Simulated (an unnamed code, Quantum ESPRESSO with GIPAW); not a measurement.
# C_Q, η_Q and the second-order shift of 91Zr in SrZrO3

A plane-wave PAW calculation (PBEsol, the unnamed code) gives this electric field gradient, in 10²¹ V/m² and Cartesian axes, at one Zr site of SrZrO3 (atom 1; ZrO6; site symmetry 4/m):

```
     -0.0691        0.0000        0.0000
      0.0000       -0.0691        0.0000
      0.0000        0.0000        0.1382
```

91Zr has spin 5/2, Q = -0.176 barn and |γ|/2π = 3.9748 MHz/T. The cell is the P4/mbm form of a database entry, atoms relaxed, static and at 0 K. 

**Task.** Find C_Q, η_Q and ν_Q, and the shift and width of the central transition under fast MAS at 9.4 T and 11.7 T.

1. The tensor is symmetric and traceless. Its eigenvalues, ordered by size, are V_xx = -0.0691, V_yy = -0.0691 and V_zz = 0.1382.

2. η_Q = (V_xx − V_yy)/V_zz = 0.000.

3. C_Q = eQV_zz/h. One unit of 10²¹ V/m² with one barn gives 24.18 MHz, so C_Q = 24.18 × −0.176 × 0.1382 = -0.588 MHz. A spectrum shows its size, not its sign.

4. ν_Q = 3C_Q/[2I(2I−1)] = 0.088 MHz in size, and P_Q = |C_Q|√(1 + η²/3) = 0.588 MHz.

5. The resonances lie at ν0 = 37.36 and 46.50 MHz, so ν_Q/ν0 is 0.002 at most and second order holds. The centre of gravity moves by δ_Q = −(3/40)(P_Q/ν0)² F × 10⁶ ppm, with F = [I(I+1) − 3/4]/[I²(2I−1)²] = 0.08: -1.49 ppm at 9.4 T and -0.960 ppm at 11.7 T.

6. Summing the second-order term over orientations gives a full width of 3.19 ppm (0.12 kHz) and 2.06 ppm (0.096 kHz). In ppm both fall as 1/B²: (9.4/11.7)² = 0.645. The spinning rate must pass the static width for this shape to show cleanly.

Cost of the run (unnamed code, SCF and fields at the nuclei, PBEsol, SrZrO3, 10 atoms, k-mesh 4×4×6, cutoff 420 eV): 2.5 s of wall time on 4 threads of Intel Xeon Platinum 8488C (Sapphire Rapids), shared host.

[Banner, clock, file and message-heading lines were taken out of the pw.x and gipaw.x logs.]

[Logs are printed without paths, hosts, clocks, repeated set-up lines and the standing remarks that a program may print on its own settings, such as how far it seeks lower states.]

[Hosts, paths, dates, database ids (printed as entryN), source tags and the programs' standing remarks are cut or masked in the printed files.]

[This study's Quantum ESPRESSO runs used a patched development version (8.0dev).]
